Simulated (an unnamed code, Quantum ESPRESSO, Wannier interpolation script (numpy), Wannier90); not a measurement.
# CrTe: cost and accuracy of the Hall conductivities, part 2 of 2

Aim: repeat the whole chain for CrTe with tighter settings, and see what each step buys.

unnamed code; PBE, plane waves, spinors with spin–orbit coupling; Wannier interpolation.

So far. Step 5 (SCF on spinors, the unnamed code): The run ends ferromagnetic, in the typed pattern. Step 5 (SCF on spinors, the unnamed code): Against the run before, the free energy moves by -127 meV an atom.

## (7) Berry-phase sums

Level of this step: Wannier interpolation of PBE plane-wave DFT on spinors with spin-orbit coupling, norm-conserving fully relativistic potentials; rigid bands, intrinsic parts; majority spin along the axis (Wannier interpolation script (numpy)).

The script again builds its own model from the overlaps and sums it.

Input file berry.in:

```
seed = w
model = projections
fermi_energy = 13.68578
temperature = 300
threads = 16
electrons = 24
moments = 0.000 0.000 3.208  -0.000 0.000 3.208  -0.000 -0.000 -0.015  -0.000 -0.000 -0.015
meshes = 24 24 18  56 56 42  84 84 63
reduce_mesh = true
outer_window = -0.19 25.54
frozen_window = -0.19 16.69
subspace_iterations = 15
spread_steps = 150
start = atomic
broadening = 0.2
plane = -0.0 -0.5 -0.5  0 1 0  0 0 1
plane_points = 61
node_window = 0.2
node_mesh = 10
tight_binding_limit = true
bands_file = bands.tsv
path = 0 0 0  0.5 0 0  0.33333333 0.33333333 0  0 0 0  0 0 0.5  0.5 0 0.5
check_window = 1.5
```

Command:

```
$ python berry.py berry.in
```

Numbers of over 12 decimals in the logs are rounded to 6 here.

Log:

```text
Wannier interpolation of Berry-phase quantities

 bands 102, functions 40, k-points 48 (4 4 3), neighbours 8
 states in the outer window: 54 to 65; frozen: 34 to 37
 subspace: Omega_I = 59.0742 A^2 after 15 iterations; least singular value of the projections 2.38e-11; spread descent 150 steps; share on the trial orbitals 0.9771
 total spread 74.6724 A^2
   n      centre (A)                     spread (A^2)
   1   -0.0001   -0.0003   -0.0026     4.0077
   2    0.0000    0.0000    0.0056     4.7622
   3    0.0000    0.0002    3.1028     4.0368
   4    0.0000   -0.0003    3.1083     4.7938
   5    0.0004   -0.0003    0.0001     0.9013
   6   -0.0002    0.0000   -0.0001     1.4822
[...]
sums are averaged over 24 operations of the point group (12 with time reversal)
 Fermi level of the model for 24 electrons at 300 K: 13.6816 eV (-4 meV from the typed one)

 bands on the path within 1.5 eV of the Fermi level: miss against the run's own, r.m.s. 47.6 meV, largest 328 meV (1450 levels)
 model ready after 19 s

 anomalous Hall conductivity at the Fermi level (S/cm)
   mesh            T = 0: yz          zx          xy    |  T: yz          zx          xy       seconds   points summed
   24   24   18          0.0         0.0       121.0  |         0.0         0.0       114.9       3.7     10368
   56   56   42          0.0         0.0       289.3  |         0.0         0.0       184.4       3.3      9216
   84   84   63          0.0         0.0       214.4  |         0.0         0.0       192.8       8.5     25344
 mesh 24 24 18: spin Hall z:xy x:yz y:zx      -6.7     167.7     244.3; orbital     583.7     526.2     929.6; Nernst   0.000   0.000  -2.146
 mesh 56 56 42: spin Hall z:xy x:yz y:zx     -34.3     187.2     256.9; orbital     588.0     511.2     909.4; Nernst   0.000   0.000  -1.863
 mesh 84 84 63: spin Hall z:xy x:yz y:zx     -36.8     187.5     256.8; orbital     592.3     501.5     910.6; Nernst   0.000   0.000  -2.102
 without the off-diagonal position elements, mesh 56 56 42, at T:         0.0         0.0       190.4
 largest part removed by the averaging on the shifted mesh 24 24 18 (noise of model and mesh): ahc 62, shc 31, ohc 55

 at the Fermi level, T = 300 K: states below 24.000, density of states 2.374 /eV a cell
 anomalous Nernst conductivity yz zx xy (A/(m K)):     0.000     0.000    -2.102
 plasma energies xx yy zz (eV):    3.754    3.754    4.638
 spin moment of the model (muB):    0.000    0.000    7.396
 orbital moment about the atoms (muB):   0.0000   0.0000  -0.0049
 spin Hall conductivity ((hbar/e) S/cm); rows current, columns field
   x         0.0        0.0        0.0
             0.0        0.0      187.5
             0.0     -256.8        0.0
   y         0.0        0.0     -187.5
             0.0        0.0        0.0
           256.8        0.0        0.0
   z         0.0      -36.8        0.0
            36.8        0.0        0.0
             0.0        0.0        0.0
 orbital (atom-centred) Hall conductivity ((hbar/e) S/cm); rows current, columns field
   x         0.0        0.0        0.0
             0.0        0.0      501.5
             0.0     -910.6        0.0
   y         0.0        0.0     -501.5
             0.0        0.0        0.0
           910.6        0.0        0.0
   z         0.0      592.3        0.0
          -592.3        0.0        0.0
             0.0        0.0        0.0
[...]
curvature map on 61 x 61 points: largest |Omega| x y z (A^2)     1162.0    15941.2    18328.4

 touching points of neighbouring bands within 0.2 eV: 19 found (9 s; the search isn't exhaustive)
    k (fractional)              lower band  E-EF (eV)  Chern number
  -0.1415  -0.2620   0.0087       24       0.050 line or unresolved
  -0.2932  -0.1096   0.0481       24      -0.098 line or unresolved
  -0.4165   0.4170  -0.4399       24       0.117 line or unresolved
   0.0957  -0.3814  -0.0846       24      -0.131 line or unresolved
  -0.3905  -0.4072  -0.1292       24       0.031 line or unresolved
  -0.4803   0.4785   0.4343       24       0.118 line or unresolved
  -0.3729   0.4927   0.2850       24       0.158 line or unresolved
   0.4953   0.0017   0.4335       24       0.118 line or unresolved
  -0.0024   0.4480   0.4392       24       0.121 line or unresolved
  -0.2833   0.3973   0.0101       24      -0.083 line or unresolved
   0.3937   0.0149  -0.3567       24      -0.095 line or unresolved
   0.4068   0.2591   0.0036       24      -0.080 line or unresolved
   0.3926  -0.2665  -0.0371       24      -0.009 line or unresolved
   0.3819   0.3584  -0.0002       24      -0.140 line or unresolved
   0.3672   0.3747   0.0123       24      -0.140 line or unresolved
   0.2160   0.3939  -0.0768       24      -0.036 line or unresolved
  -0.2481  -0.3135  -0.0008       24      -0.034 line or unresolved
   0.0144   0.3434  -0.4810       24       0.069       -1
  -0.0105   0.3569  -0.4954       24       0.062       -1

 done after 53 s
```

The job ended after 53 s (16 threads of Arm Neoverse V2, shared host; peak memory 0.4 GiB).

The model follows the run's bands within 1.5 eV of the Fermi energy to 48 meV r.m.s. and 328 meV at worst, inside the 50 and 400 meV that were set as limits.

On the meshes from coarse to fine the Hall conductivity along the spin axis at 300 K reads 115, 184 and 193 S/cm. The last step changes it by about 4 %.

On the meshes from coarse to fine the spin Hall component z:xy at 300 K reads -7, -34 and -37 (hbar/e) S/cm. The last step changes it by about 7 %.

## (8) Self-consistent run, the unnamed code

The chain is run anew with the cutoff, the self-consistent mesh, the Wannier mesh and the top of the frozen window raised together, so their effects aren't told apart.

Starting order: parallel moments, majority spin along (0.00, 0.00, 1.00).

Input file input.yaml:

```yaml
crystal:
  lattice:
    - [3.981, 0.0, 0.0]
    - [-1.9905, 3.4476471325, 0.0]
    - [0.0, 0.0, 6.211]
  atoms:
    - { symbol: Cr, position: [0.0, 0.0, 0.0], spin: 3.0, spin_axis: [0.0, 0.0, 1.0] }
    - { symbol: Cr, position: [0.0, 0.0, 0.5], spin: 3.0, spin_axis: [0.0, 0.0, 1.0] }
    - { symbol: Te, position: [0.3333333333, 0.6666666667, 0.25] }
    - { symbol: Te, position: [0.6666666667, 0.3333333333, 0.75] }
kpoints:
  mp_grid: { grid: [8, 8, 5] }
  band_path:
    path:
      - [0.0, 0.0, 0.0]
      - [0.5, 0.0, 0.0]
      - [0.3333333333, 0.3333333333, 0.0]
      - [0.0, 0.0, 0.0]
      - [0.0, 0.0, 0.5]
      - [0.5, 0.0, 0.5]
    npoints: 15
scf:
  occupations: { method: fermi_dirac, width: 0.05 }
  n_extra_bands: 18
  max_iter: 120
hamiltonian:
  xc: pbe
  pseudopotentials: { kind: nc_fr }
magnetization:
  noncollinear: true
  spin_orbit: true
basis:
  ecutwfc: 1280.0
output:
  write_bands: true
  eigenvalues: true
checkpoint:
  write: ck
```

Command:

```
$ dft run input.yaml --threads 16 --pin off --max-ram 30720MiB --backend cpu --events-out ev --progress --plain --runs-dir out
```

Log:

```text
[...]
Crystal: 4 atoms, lattice volume = 85.246 Å³
Basis set: ecut = 1280 eV, 8923 PW (Γ)
Bands: 78, of which v1, the nominal top of the filled ones, is band 60 counted from 1 (59 counted from 0)
Symmetry: 12 space group operations + 12 with time reversal
[...]
k-points: 30 of 320 (time reversal used)
Projection manifold: j_resolved (fully-relativistic pseudo-atomic orbitals)
[...]
k-point 0: bands = [... 56 lower, 12.9706, 13.3610, 13.3800, 13.3872, 13.4245, 14.2735, 14.2818, 14.4766, ... 14 higher]
  k-point 1: bands = [... 56 lower, 12.7211, 13.0964, 13.1696, 13.5411, 13.8702, 14.3707, 14.3783, 14.9221, ... 14 higher]
  k-point 2: bands = [... 56 lower, 12.1659, 12.5288, 14.0204, 14.4139, 14.4251, 14.6458, 14.6518, 14.7901, ... 14 higher]
  k-point 29: bands = [... 56 lower, 12.3120, 12.4428, 12.6485, 12.9128, 14.5485, 14.7439, 14.8783, 15.0601, ... 14 higher]
[key lines of the parts left out:]
SCF converged after 13 iterations
Magnetization: |M| = 7.4347 μB,  M = (-0.0000, +0.0000, +7.4347) μB
Free energy (F): -10543.269589 eV
Fermi energy:    13.679514 eV
```

Wall time 62 s (16 threads); peak memory 7.5 GiB.

Numbers from this step:

```yaml
fermi_energy: 13.68 eV
magnetization: 7.435 μB
```

The run ends ferromagnetic, in the typed pattern.

Against the run before, the free energy moves by -24 meV an atom.

## (9) Wannier functions

The Wannier step is made anew for this run.

Trial orbitals: Cr 4s, Cr 3d, Te 5s and Te 5p (40 spinor functions). The windows are counted from the Fermi energy of the run before: outer to 12.1 eV above it, frozen to 3.1 eV.

input.yaml, the sections that differ from step 8:

```yaml
kpoints:
  mp_grid: { grid: [8, 8, 5] }
checkpoint:
  read: ck
  post_process_only: true
output:
  wannier:
    kmesh: [5, 5, 3]
    projections:
      - { species: Cr, l: s, shell: 4 }
      - { species: Cr, l: d, shell: 3 }
      - { species: Te, l: s, shell: 5 }
      - { species: Te, l: p, shell: 5 }
    seedname: w
    disentanglement: { window: [-0.19, 25.76], frozen_window: [-0.19, 16.74] }
# crystal, scf, hamiltonian, magnetization, basis: as in step 8
```

Log:

```text
[...]
Crystal: 4 atoms, lattice volume = 85.246 Å³
Basis set: ecut = 1280 eV, 8923 PW (Γ)
Bands: 78, of which v1, the nominal top of the filled ones, is band 60 counted from 1 (59 counted from 0)
Symmetry: 12 space group operations + 12 with time reversal
[...]
k-points: 30 of 320 (time reversal used)
Projection manifold: j_resolved (fully-relativistic pseudo-atomic orbitals)
[...]
--- Band table (eV; the first three rows and the last of 30) ---
  k-point 0: bands = [... 56 lower, 12.9706, 13.3610, 13.3800, 13.3872, 13.4245, 14.2735, 14.2818, 14.4766, ... 14 higher]
  k-point 1: bands = [... 56 lower, 12.7211, 13.0964, 13.1696, 13.5411, 13.8702, 14.3707, 14.3783, 14.9221, ... 14 higher]
  k-point 2: bands = [... 56 lower, 12.1659, 12.5288, 14.0204, 14.4139, 14.4251, 14.6458, 14.6518, 14.7901, ... 14 higher]
  k-point 29: bands = [... 56 lower, 12.3120, 12.4428, 12.6485, 12.9128, 14.5485, 14.7439, 14.8783, 15.0601, ... 14 higher]
[key lines of the parts left out:]
Magnetization: |M| = 7.4347 μB,  M = (-0.0000, +0.0000, +7.4347) μB
Free energy (F): -10543.269589 eV
Fermi energy:    13.679514 eV
```

Run time: 3 min. Hardware: 16 threads; peak memory 8.4 GiB.

The run warns that some states missed the solver's threshold; the test on the path below shows whether that reached the model.

The run wrote the overlaps, projections and energies for the next step.

## (10) Berry-phase sums

The script again builds its own model from the overlaps and sums it.

Input file berry.in:

```
seed = w
model = projections
fermi_energy = 13.67951
temperature = 300
threads = 16
electrons = 24
moments = 0.000 0.000 3.187  -0.000 0.000 3.187  -0.000 -0.000 -0.019  -0.000 -0.000 -0.019
meshes = 30 30 18  60 60 36  90 90 54
reduce_mesh = true
outer_window = -0.19 25.53
frozen_window = -0.19 17.65
subspace_iterations = 15
spread_steps = 150
start = atomic
broadening = 0.05
plane = -0.5 -0.5 -0.0  1 0 0  0 1 0
plane_points = 61
node_window = 0.2
node_mesh = 10
tight_binding_limit = true
bands_file = bands.tsv
path = 0 0 0  0.5 0 0  0.33333333 0.33333333 0  0 0 0  0 0 0.5  0.5 0 0.5
check_window = 1.5
```

Command:

```
$ python berry.py berry.in
```

Log:

```text
Wannier interpolation of Berry-phase quantities

 bands 102, functions 40, k-points 75 (5 5 3), neighbours 8
 states in the outer window: 57 to 65; frozen: 37 to 39
 subspace: Omega_I = 68.9356 A^2 after 15 iterations; least singular value of the projections 4.48e-12; spread descent 133 steps; share on the trial orbitals 0.9545
 total spread 104.2999 A^2
   n      centre (A)                     spread (A^2)
   1   -0.0035   -0.0056   -0.1404     9.4261
   2    0.0143    0.0085    0.5576     8.6528
   3    0.0262   -0.0086    2.8924     9.5113
   4   -0.0079    0.0151    3.8985     8.0595
   5    0.0006   -0.0002   -0.0052     0.9162
   6   -0.0010    0.0004    0.0802     1.6638
[...]
sums are averaged over 24 operations of the point group (12 with time reversal)
 Fermi level of the model for 24 electrons at 300 K: 13.6578 eV (-22 meV from the typed one)

 bands on the path within 1.5 eV of the Fermi level: miss against the run's own, r.m.s. 28.9 meV, largest 146 meV (1480 levels)
 model ready after 26 s

 anomalous Hall conductivity at the Fermi level (S/cm)
   mesh            T = 0: yz          zx          xy    |  T: yz          zx          xy       seconds   points summed
   30   30   18          0.0         0.0       163.9  |         0.0         0.0        98.6       4.9     16200
   60   60   36          0.0         0.0       107.1  |         0.0         0.0        66.9       3.5      9975
   90   90   54          0.0         0.0       319.5  |         0.0         0.0        90.5       8.2     27750
 mesh 30 30 18: spin Hall z:xy x:yz y:zx      22.2      30.6     175.7; orbital     602.1     637.0     804.3; Nernst   0.000   0.000  -1.414
 mesh 60 60 36: spin Hall z:xy x:yz y:zx      12.8      12.9     165.4; orbital     580.2     627.4     789.4; Nernst   0.000   0.000  -1.794
 mesh 90 90 54: spin Hall z:xy x:yz y:zx       5.3      18.4     168.6; orbital     587.0     605.9     800.6; Nernst   0.000   0.000  -1.800
 without the off-diagonal position elements, mesh 60 60 36, at T:         0.0         0.0        69.8
 largest part removed by the averaging on the shifted mesh 30 30 18 (noise of model and mesh): ahc 21, shc 41, ohc 18

 at the Fermi level, T = 300 K: states below 24.000, density of states 2.274 /eV a cell
 anomalous Nernst conductivity yz zx xy (A/(m K)):     0.000     0.000    -1.800
 plasma energies xx yy zz (eV):    3.506    3.506    4.308
 spin moment of the model (muB):    0.000    0.000    7.397
 orbital moment about the atoms (muB):   0.0000   0.0000  -0.0038
 spin Hall conductivity ((hbar/e) S/cm); rows current, columns field
   x         0.0        0.0        0.0
             0.0        0.0       18.4
             0.0     -168.6        0.0
   y         0.0        0.0      -18.4
             0.0        0.0        0.0
           168.6        0.0        0.0
   z         0.0        5.3        0.0
            -5.3        0.0        0.0
             0.0        0.0        0.0
 orbital (atom-centred) Hall conductivity ((hbar/e) S/cm); rows current, columns field
   x         0.0        0.0        0.0
             0.0        0.0      605.9
             0.0     -800.6        0.0
   y         0.0        0.0     -605.9
             0.0        0.0        0.0
           800.6        0.0        0.0
   z         0.0      587.0        0.0
          -587.0        0.0        0.0
             0.0        0.0        0.0
[...]
curvature map on 61 x 61 points: largest |Omega| x y z (A^2)   109745.3   153559.3     1254.5

 touching points of neighbouring bands within 0.2 eV: 25 found (11 s; the search isn't exhaustive)
    k (fractional)              lower band  E-EF (eV)  Chern number
  -0.3111  -0.0988   0.0605       24      -0.175 line or unresolved
   0.0942  -0.4035  -0.1451       24      -0.135 line or unresolved
   0.4976   0.0134   0.4099       25       0.189 line or unresolved
   0.0069  -0.3887   0.3998       24       0.058 line or unresolved
  -0.3888   0.3853   0.3951       24       0.041 line or unresolved
  -0.1034   0.3721  -0.1043       24      -0.067 line or unresolved
   0.0029  -0.3802  -0.3483       24      -0.067 line or unresolved
   0.2751   0.1176   0.0383       24      -0.063 line or unresolved
  -0.4355  -0.4479  -0.2913       24       0.110       +1
  -0.0269  -0.3550  -0.3056       24      -0.129 line or unresolved
   0.0829   0.3992  -0.3533       24       0.086       +1
  -0.4769  -0.1013   0.3200       24       0.090 line or unresolved
  -0.4304  -0.1037  -0.3168       24       0.096 line or unresolved
  -0.3863  -0.3773   0.0067       24      -0.016       -1
   0.4026   0.4038  -0.1224       24       0.030 line or unresolved
  -0.3393   0.4440  -0.0684       24      -0.175 line or unresolved
   0.4001   0.0032   0.4458       24       0.186 line or unresolved
   0.4110   0.0275  -0.4252       24       0.151 line or unresolved
   0.4163  -0.3383   0.2274       24      -0.127 line or unresolved
  -0.0323   0.3753   0.2854       24      -0.146 line or unresolved
  -0.0001   0.3176  -0.3816       23      -0.198       -1
   0.3275  -0.0004   0.4250       23      -0.077 line or unresolved
  -0.0058   0.3443   0.5000       24       0.167       -1
   0.3485  -0.0054  -0.4997       24       0.154       -1
  -0.2361  -0.3794  -0.0193       24      -0.014       +1

 done after 64 s
```

Wall time 65 s (16 threads); peak memory 0.56 GiB.

Counting electrons on the dense mesh moves the Fermi energy by -22 meV from the typed one; the mesh and smearing of the self-consistent run and the miss of the model all enter. All sums of the script use the moved value.

The model follows the run's bands within 1.5 eV of the Fermi energy to 29 meV r.m.s. and 146 meV at worst, inside the 50 and 400 meV that were set as limits.

On the meshes from coarse to fine the Hall conductivity along the spin axis at 300 K reads 99, 67 and 90 S/cm. The last step changes it by about 26 %, so the sum is not converged.

On the meshes from coarse to fine the spin Hall component z:xy at 300 K reads 22, 13 and 5 (hbar/e) S/cm. The value is small, and the last step changes it by about 8.

## (11) Trends

| run | Hall conductivity along the spin axis (S/cm) | spin Hall conductivity ((hbar/e) S/cm) | miss along the path near the Fermi energy, r.m.s. (eV) | core-minutes |
| --- | --- | --- | --- | --- |
| 1020 eV, SCF 6×6×4, Wannier 4×4×3 | 193 | -37 | 0.0476 | 39 |
| 1280 eV, SCF 8×8×5, Wannier 5×5×3 | 90 | 5 | 0.0289 | 82 |

The runs together. Table of anomalous Hall conductivity by shift of the Fermi energy, zero at the neutral filling:

| shift of the Fermi energy (eV) | 1020 eV, SCF 6×6×4, Wannier 4×4×3 (S/cm) | 1280 eV, SCF 8×8×5, Wannier 5×5×3 (S/cm) |
| --- | --- | --- |
| -1.50 | 94.5 | 109 |
| -1.40 | -394 | -331 |
| -1.35 | -549 | -481 |
| -1.25 | -313 | -526 |
| -1.20 | -216 | -375 |
| -1.10 | -196 | -163 |
| -1.00 | -349 | -226 |
| -0.95 | -466 | -382 |
| -0.85 | -611 | -625 |
| -0.75 | -362 | -441 |
| -0.70 | -259 | -383 |
| -0.60 | -260 | -286 |
| -0.55 | -359 | -342 |
| -0.45 | -341 | -450 |
| -0.35 | -165 | -347 |
| -0.30 | -200 | -259 |
| -0.20 | -309 | -306 |
| -0.10 | -141 | -386 |
| -0.05 | 24.3 | -91.9 |
| 0.00 | 193 | 90.5 |
| 0.05 | 321 | 154 |
| 0.10 | 320 | 208 |
| 0.20 | -115 | -90.9 |
| 0.30 | -431 | -460 |
| 0.35 | -536 | -500 |
| 0.45 | -533 | -557 |
| 0.55 | -535 | -571 |
| 0.60 | -521 | -575 |
| 0.70 | -447 | -552 |
| 0.75 | -492 | -467 |
| 0.85 | -712 | -601 |
| 0.95 | -1075 | -831 |
| 1.00 | -1192 | -1010 |
| 1.10 | -1128 | -1030 |
| 1.20 | -914 | -711 |
| 1.25 | -859 | -604 |
| 1.35 | -629 | -557 |
| 1.40 | -450 | -746 |
| 1.50 | -507 | -1064 |

## (12) Summary of results

```yaml
hall_conductivity_along_the_spin_axis_1020_ev_scf_6x6x4_wannier_4x4x3: 193 S/cm, in doubt
hall_conductivity_along_the_spin_axis_1280_ev_scf_8x8x5_wannier_5x5x3: 90 S/cm, in doubt
```

**Reading.** Runs whose values don't stand are left out. From the first to the last of the runs compared the Hall conductivity along the spin axis goes from 193 to 90 S/cm, at 2.1 times the cost; the last two still differ by 103, so even the tightest is not shown to be converged. In doubt for 1020 eV, SCF 6×6×4, Wannier 4×4×3: the Hall value (on a common mesh another Wannier model of this state gives -76.4 against 184 for one component; a trial orbital is missing at some k-point) and the spin Hall value (on the coarsest mesh the averaging over the point group removed a part that isn't small against it; on a common mesh the model from a second program gives -103 against -36.8 for one component; a trial orbital is missing at some k-point). In doubt for 1280 eV, SCF 8×8×5, Wannier 5×5×3: the Hall value (not converged in the mesh; a trial orbital is missing at some k-point) and the spin Hall value (on the coarsest mesh the averaging over the point group removed a part that isn't small against it; a trial orbital is missing at some k-point). The spin Hall value goes -37? → 5? (? marks a value in doubt). Some of the Wannier steps also ran the program's own minimisation, which adds to their cost and isn't used in the sums. The net moment goes 7.50 → 7.43 μB, and the miss along the path 48 → 29 meV. Only the intrinsic part is computed; wherever there are carriers, scattering adds side-jump and skew parts of either sign. The typed magnetic state was kept; it was not shown to be the lowest, and a real sample may order otherwise.

[Logs and program files are shortened in this print: banners, set-up blocks, solver, clock and traceback lines can be left out without a mark of their own.]

[Logs are printed without paths, hosts, clocks, repeated set-up lines and the standing remarks that a program may print on its own settings, such as how far it seeks lower states.]

[Hosts, paths, dates, database ids (printed as entryN), source tags and the programs' standing remarks are cut or masked in the printed files.]

[Where a cell is said to come from a database of computed structures, the database is the Materials Project.]

[Lattice constants of own cells that a recipe calls measured were typed without a cited source.]

[This study's Quantum ESPRESSO runs used version 7.5.]
